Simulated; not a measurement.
# Ca3TiS (model structure): convergence and level of theory in optics

Settings are changed, step by step, from a base run on Ca3TiS (model structure). The structure is a model built here, which may or may not match a known phase. It was built so: All O replaced by S and Sn replaced by Ti in the Pm-3m structure of Ca3SnO.

Method: DFT, PBE, plane-wave PAW, default files, scalar-relativistic, independent-particle optical response without local fields.

Most raw output is cut from this account.

### Step 1. The structure

It takes space group Pm-3m (No. 221, cubic). Conventional cell: a = 5.190 Å, b = 5.190 Å, c = 5.190 Å, α = 90.00°, β = 90.00°, γ = 90.00°. Ti has 12 Ca at 3.67 Å nearest. Nearest to Ca lie 2 S at 2.60 Å. Nearest to S lie 6 Ca at 2.60 Å. All O replaced by S and Sn replaced by Ti in the Pm-3m structure of Ca3SnO. Farther neighbours and most contacts between anions are not listed.

As a file:

```cif
data_structure
_symmetry_space_group_name_H-M 'P 1'
_symmetry_Int_Tables_number 1
_cell_length_a 5.1901
_cell_length_b 5.1901
_cell_length_c 5.1901
_cell_angle_alpha 90.000
_cell_angle_beta 90.000
_cell_angle_gamma 90.000
_cell_volume 139.81
loop_
_atom_site_label
_atom_site_type_symbol
_atom_site_fract_x
_atom_site_fract_y
_atom_site_fract_z
_atom_site_occupancy
Ti1 Ti 0.00000 0.00000 0.00000 1
Ca2 Ca 0.50000 0.50000 0.00000 1
Ca3 Ca 0.50000 0.00000 0.50000 1
Ca4 Ca 0.00000 0.50000 0.50000 1
S5 S 0.50000 0.50000 0.50000 1
```

### Step 2. Relaxation

The structure was built or cut out here, so it is relaxed before any spectrum is computed.

This step: DFT, PBE, plane-wave PAW, default files, scalar-relativistic, relaxation.

Contents of input.yaml:

```yaml
crystal:
  lattice:
    - [5.19012005, 0.0, 0.0]
    - [0.0, 5.19012005, 0.0]
    - [0.0, 0.0, 5.19012005]
  atoms:
    - { symbol: Ti, position: [0.0, 0.0, 0.0] }
    - { symbol: Ca, position: [0.5, 0.5, 0.0] }
    - { symbol: Ca, position: [0.5, 0.0, 0.5] }
    - { symbol: Ca, position: [0.0, 0.5, 0.5] }
    - { symbol: S, position: [0.5, 0.5, 0.5] }
kpoints:
  mp_grid: { grid: [5, 5, 5] }
scf:
  occupations: { method: fermi_dirac, width: 0.05 }
hamiltonian:
  xc: pbe
  pseudopotentials: { kind: paw }
output:
  forces: true
  stress: true
relax:
  f_tol: 0.02
  max_steps: 50
  cell: {}
```

Run with:

```
$ dft run input.yaml --threads 2 --pin off --max-ram 5120MiB --backend cpu --events-out ev --progress --plain --runs-dir out
```

Elapsed: 4.6 s, on 2 threads of Arm Neoverse V2, shared host; peak memory 0.42 GiB.

Relaxation path:

```
step  energy less that of the first step (eV)  largest force component (eV/Å)  pressure (GPa)  volume (Å³)
   1                                   0.0000                          0.0000            5.22       139.81
   2                                  -0.2642                          0.0000            0.08       157.35
   3                                  -0.2643                          0.0000            0.01       157.67
  4*                                  -0.2652                          0.0000            0.02       157.67
```

Relaxation steps marked * repeat the geometry before them on a plane-wave basis chosen anew for their cell, so energy and pressure can jump there.

The run keeps the 48 symmetry operations that it works with, so distortions that break them were not tested.

```
conventional cell, symmetrised  before  after   change
                         a (Å)   5.190  5.402   +4.1 %
                         b (Å)   5.190  5.402   +4.1 %
                         c (Å)   5.190  5.402   +4.1 %
              volume (Å³/atom)   27.96  31.53  +12.8 %
```

The relaxed structure:

```xyz
5
Lattice="5.4023 0.0000 0.0000 0.0000 5.4023 0.0000 0.0000 0.0000 5.4023" Properties=species:S:1:pos:R:3 pbc="T T T"
Ti    0.0000    0.0000    0.0000
Ca    2.7012    2.7012    0.0000
Ca    2.7012    0.0000    2.7012
Ca    0.0000    2.7012    2.7012
S     2.7012    2.7012    2.7012
```

The relaxation ends with a pressure of 0.02 GPa.

### Step 3. Spectrum

With the density converged, the vertical transitions are summed over the zone.

This step: DFT, PBE, plane-wave PAW, default files, scalar-relativistic, independent-particle optical response without local fields.

Contents of input.yaml:

```yaml
crystal:
  lattice:
    - [5.402335517, 0.0, 0.0]
    - [0.0, 5.402335517, 0.0]
    - [0.0, 0.0, 5.402335517]
  atoms:
    - { symbol: Ti, position: [0.0, 0.0, 0.0] }
    - { symbol: Ca, position: [0.5, 0.5, 0.0] }
    - { symbol: Ca, position: [0.5, 0.0, 0.5] }
    - { symbol: Ca, position: [0.0, 0.5, 0.5] }
    - { symbol: S, position: [0.5, 0.5, 0.5] }
kpoints:
  mp_grid: { grid: [6, 6, 6] }
scf:
  occupations: { method: fermi_dirac, width: 0.1 }
hamiltonian:
  xc: pbe
  pseudopotentials: { kind: paw }
output:
  optics:
    e_range: [0, 30]
    de: 0.05
    sigma: 0.15
    drude_damping: 0.05
    nscf_kmesh: { grid: [6, 6, 6] }
    bands: auto
```

The job ended after 78 s (2 threads; peak memory 1.6 GiB).

Read-outs, printed or worked out from the files:

| Quantity | Value |
| --- | --- |
| main peak of the optical conductivity above 1 eV, first axis | 26.26 eV |
| Drude plasma energy, first axis | 1.834 eV |
| bands summed | 137 |
| spectra valid up to | 35.14 eV |
| program's estimate of the k-sum error in Im epsilon | 0.12 % |
| electrons in the f-sum | 34.65 |

The Im ε, any direction has structure finer than the step of the table below, so its rows give means over 1 eV, whole bins alone (the curve runs from 0.3 to 30 eV). Peaks (eV: height): 2.6: 7.37, 4.9: 5.02, 7.5: 3.17, 24.9: 2.06, 26.2: 2.87.

The Im ε, any direction by photon energy; means over each step:

```
photon energy (eV)  Im ε, any direction
                 1                 21.0
                 2                 5.73
                 3                 5.71
                 4                 3.79
                 5                 4.37
                 6                 1.69
                 7                 2.31
                 8                 2.25
                 9                 1.50
                10                0.879
                11                0.594
                12                0.384
                13                0.523
                14                0.409
                15                0.305
                16                0.250
                17                0.152
                18                0.100
                19               0.0861
                20               0.0724
                21               0.0719
                22                0.122
                23                0.468
                24                0.455
                25                 1.39
                26                 1.67
                27                 1.57
                28                0.682
                29                0.380
```

### Step 4. Functional r2SCAN

r2SCAN is a meta-GGA; through the kinetic-energy density it tends to open gaps somewhat over a GGA.

This step: DFT, r2SCAN, plane-wave PAW, default files, scalar-relativistic, independent-particle optical response without local fields.

Edit input.yaml of step 3 so:

```diff
@@ -16,3 +16,3 @@
 hamiltonian:
-  xc: pbe
+  xc: r2scan
   pseudopotentials: { kind: paw }
```

Run time: 2 min. Hardware: 2 threads; peak memory 1.9 GiB; 3.9 min of CPU time.

Numbers from this step:

| Property | Result |
| --- | --- |
| main peak of the optical conductivity above 1 eV, first axis | 27.53 eV |
| Drude plasma energy, first axis | 1.837 eV |
| spectra valid up to | 37.15 eV |
| program's estimate of the k-sum error in Im epsilon | 0.13 % |
| electrons in the f-sum | 36.43 |

The Im ε has structure finer than the step of the table below, so its rows give means over 1 eV, whole bins alone (the curve runs from 0.3 to 30 eV). Peaks (eV: height): base run 2.6: 7.37, 4.9: 5.02, 7.5: 3.17, 24.9: 2.06, 26.2: 2.87; functional r2SCAN 3.0: 7.16.

The runs together. Im ε against photon energy; means over each step:

```
photon energy (eV)  base run  functional r2SCAN
                 1      21.0               21.6
                 2      5.73               5.12
                 3      5.71               5.23
                 4      3.79               3.39
                 5      4.37               4.29
                 6      1.69               2.69
                 7      2.31               1.41
                 8      2.25               2.51
                 9      1.50               1.81
                10     0.879               1.16
                11     0.594              0.735
                12     0.384              0.496
                13     0.523              0.438
                14     0.409              0.527
                15     0.305              0.422
                16     0.250              0.261
                17     0.152              0.231
                18     0.100              0.130
                19    0.0861             0.0876
                20    0.0724             0.0823
                21    0.0719             0.0634
                22     0.122             0.0708
                23     0.468              0.145
                24     0.455              0.398
                25      1.39              0.359
                26      1.67               1.30
                27      1.57               1.25
                28     0.682               1.71
                29     0.380               1.02
```

The conductivity's main peak above 1 eV goes from 26.3 to 27.5 eV and the Drude plasma energy along the first axis hardly moves (1.834 to 1.837 eV), at 1.5 times the base run's time.

### Step 5. Bands for a narrow window

The geometry of step 3 again, with the band count changed.

How many empty bands does the window need?

This step: DFT, PBE, plane-wave PAW, default files, scalar-relativistic, independent-particle optical response without local fields.

Edit input.yaml of step 4 so:

```diff
@@ -16,3 +16,3 @@
 hamiltonian:
-  xc: r2scan
+  xc: pbe
   pseudopotentials: { kind: paw }
@@ -25,2 +25,2 @@
     nscf_kmesh: { grid: [6, 6, 6] }
-    bands: auto
+    bands: { spectra_wanted_up_to: 5 }
```

Wall time 44 s (2 threads); peak memory 0.97 GiB.

This step gave:

* main peak of the optical conductivity above 1 eV, first axis: 4.943 eV
* Drude plasma energy, first axis: 1.835 eV
* bands summed: 54
* spectra valid up to: 8.152 eV
* program's estimate of the k-sum error in Im epsilon: 0.19 %
* electrons in the f-sum: 29.85

The runs together. The Im ε by photon energy; read off at these points:

```
photon energy (eV)  base run  bands for a narrow window
               1.0      22.2                       22.2
               2.0      3.87                       3.87
               2.6      7.27                       7.26
               3.0      5.18                       5.18
               3.2      5.84                       5.84
               4.0      4.13                       4.13
               5.0      4.90                       4.90
               6.0      1.27                       1.27
               7.0      2.46                       2.46
               7.5      3.17                       3.17
               8.0      2.06                       2.06
               9.0      1.33                          -
              10.0     0.861                          -
              11.0     0.655                          -
              12.0     0.345                          -
              13.0     0.589                          -
              14.0     0.405                          -
              15.0     0.304                          -
              16.0     0.277                          -
              17.0     0.157                          -
              18.0     0.101                          -
              19.0    0.0978                          -
              20.0    0.0679                          -
              21.0    0.0821                          -
              22.0    0.0527                          -
              23.0     0.297                          -
              24.0     0.399                          -
              25.0      1.78                          -
              26.0      1.53                          -
              26.2      2.75                          -
              27.0      1.83                          -
              28.0     0.684                          -
              29.0     0.365                          -
              30.0     0.205                          -
```

The Drude plasma energy along the first axis hardly moves (1.834 to 1.835 eV), in 56 % of the base run's time.

### Step 6. Line shape, Methfessel-Paxton

The broadening is typed; it stands in for lifetimes and for the finite mesh, and it sets peak heights.

Edit input.yaml of step 5 so:

```diff
@@ -22,5 +22,6 @@
     de: 0.05
-    sigma: 0.15
+    sigma: 0.05
+    scheme: methfessel_paxton
     drude_damping: 0.05
     nscf_kmesh: { grid: [6, 6, 6] }
-    bands: { spectra_wanted_up_to: 5 }
+    bands: auto
```

The job ended after 80 s (2 threads; peak memory 1.6 GiB; 2.6 min of CPU time).

This step gave:

```
main peak of the optical conductivity above 1 eV, first axis : 26.27 eV
Drude plasma energy, first axis                              : 1.834 eV
bands summed                                                 : 137
spectra valid up to                                          : 35.44 eV
program's estimate of the k-sum error in Im epsilon          : 0.32 %
electrons in the f-sum                                       : 34.65
```

The Im ε has structure finer than the step of the table below, so its rows give means over 1 eV, whole bins alone (the curve runs from 0.3 to 30 eV). Peaks (eV: height): base run 2.6: 7.37, 4.9: 5.02, 7.5: 3.17, 24.9: 2.06, 26.2: 2.87; line shape, Methfessel-Paxton 0.7: 40.3, 1.0: 27.8, 2.6: 8.25.

The runs together. Im ε against photon energy; means over each step:

```
photon energy (eV)  base run  line shape, Methfessel-Paxton
                 1      21.0                           21.0
                 2      5.73                           5.59
                 3      5.71                           5.81
                 4      3.79                           3.76
                 5      4.37                           4.38
                 6      1.69                           1.68
                 7      2.31                           2.28
                 8      2.25                           2.27
                 9      1.50                           1.52
                10     0.879                          0.872
                11     0.594                          0.595
                12     0.384                          0.381
                13     0.523                          0.525
                14     0.409                          0.410
                15     0.305                          0.304
                16     0.250                          0.251
                17     0.152                          0.151
                18     0.100                          0.100
                19    0.0861                         0.0865
                20    0.0724                         0.0725
                21    0.0719                         0.0720
                22     0.122                          0.121
                23     0.468                          0.473
                24     0.455                          0.434
                25      1.39                           1.42
                26      1.67                           1.69
                27      1.57                           1.56
                28     0.682                          0.667
                29     0.380                          0.385
```

The conductivity's main peak above 1 eV stays at 26.3 eV and the Drude plasma energy along the first axis stays at 1.83 eV, at about the same cost.

### Step 7. Functional RPBE

The cell stays as it is, so only the potential changes with the functional.

This step: DFT, RPBE, plane-wave PAW, default files, scalar-relativistic, independent-particle optical response without local fields.

Edit input.yaml of step 6 so:

```diff
@@ -16,3 +16,3 @@
 hamiltonian:
-  xc: pbe
+  xc: rpbe
   pseudopotentials: { kind: paw }
@@ -22,4 +22,3 @@
     de: 0.05
-    sigma: 0.05
-    scheme: methfessel_paxton
+    sigma: 0.15
     drude_damping: 0.05
```

Wall time 78 s (2 threads); peak memory 1.6 GiB; 2.6 min of CPU time.

This step gave:

| Item | Value |
| --- | --- |
| main peak of the optical conductivity above 1 eV, first axis | 26.37 eV |
| Drude plasma energy, first axis | 1.811 eV |
| spectra valid up to | 35.22 eV |
| program's estimate of the k-sum error in Im epsilon | 0.12 % |

The Im ε has structure finer than the step of the table below, so its rows give means over 1 eV, whole bins alone (the curve runs from 0.3 to 30 eV). Peaks (eV: height): base run 2.6: 7.37, 4.9: 5.02, 7.5: 3.17, 24.9: 2.06, 26.2: 2.87; functional RPBE 2.7: 7.38, 5.0: 4.85, 7.6: 3.08, 25.0: 2.07, 26.4: 2.84, 27.2: 2.03.

The runs together. Im ε against photon energy; means over each step:

```
photon energy (eV)  base run  functional RPBE
                 1      21.0             21.2
                 2      5.73             5.44
                 3      5.71             5.71
                 4      3.79             3.67
                 5      4.37             4.37
                 6      1.69             1.75
                 7      2.31             2.22
                 8      2.25             2.29
                 9      1.50             1.51
                10     0.879            0.910
                11     0.594            0.606
                12     0.384            0.386
                13     0.523            0.543
                14     0.409            0.423
                15     0.305            0.305
                16     0.250            0.253
                17     0.152            0.151
                18     0.100           0.0987
                19    0.0861           0.0857
                20    0.0724           0.0707
                21    0.0719           0.0718
                22     0.122           0.0872
                23     0.468            0.454
                24     0.455            0.402
                25      1.39             1.37
                26      1.67             1.57
                27      1.57             1.62
                28     0.682            0.788
                29     0.380            0.391
```

The conductivity's main peak above 1 eV goes from 26.3 to 26.4 eV and the Drude plasma energy along the first axis goes from 1.83 to 1.81 eV, at about the same cost.

### Step 8. Runs side by side

Times are for 2 threads of Arm Neoverse V2, shared host. The series side by side:

```
no.                            run  Drude plasma energy, first axis (eV)   time  memory (GiB)
  1                       spectrum                                 1.834   78 s           1.6
  2              functional r2SCAN                                 1.837  2 min           1.9
  3      bands for a narrow window                                 1.835   44 s          0.97
  4  line shape, Methfessel-Paxton                                 1.834   80 s           1.6
  5                functional RPBE                                 1.811   78 s           1.6
```

### Step 9. Summary of results

| Item | Value |
| --- | --- |
| main peak of the optical conductivity above 1 eV, first axis | 26.3 eV |
| Drude plasma energy, first axis | 1.83 eV |

In words: The Drude plasma energy along the first axis moves most in “functional RPBE” (-1 %). It changes by under 1 % in “functional r2SCAN”, “bands for a narrow window” and “line shape, Methfessel-Paxton”. Along x the bare Drude plasma energy is 1.8 eV; Re ε first rises through zero at 2.05 eV, higher, since interband strength adds to the carriers'. Im ε is 3.8 there, so the loss peak at that energy is weak. In the base run ε includes the program's bounded estimate of what the bands above those summed add. The carriers' damping of 0.05 eV is typed, not computed; at 0.8 eV the carriers give 1 % of Im ε along the first axis; the rest comes from the sum over bands, which at low energy also holds close bands and the noise of the mesh. The run has no spin polarisation; magnetic order or correlation, untested here, could change the spectrum. The cell grew by 13 % in the relaxation, which can come from the guessed start or, where layers or molecules are weakly bound, from the missing dispersion term; a larger cell lowers ε. The Fermi-Dirac width of 0.1 eV acts as an electron temperature of 1200 K in the carriers' term.

[Logs are printed without paths, hosts, clocks, repeated set-up lines and the standing remarks that a program may print on its own settings, such as how far it seeks lower states.]

[Hosts, paths, dates, database ids (printed as entryN), source tags and the programs' standing remarks are cut or masked in the printed files.]
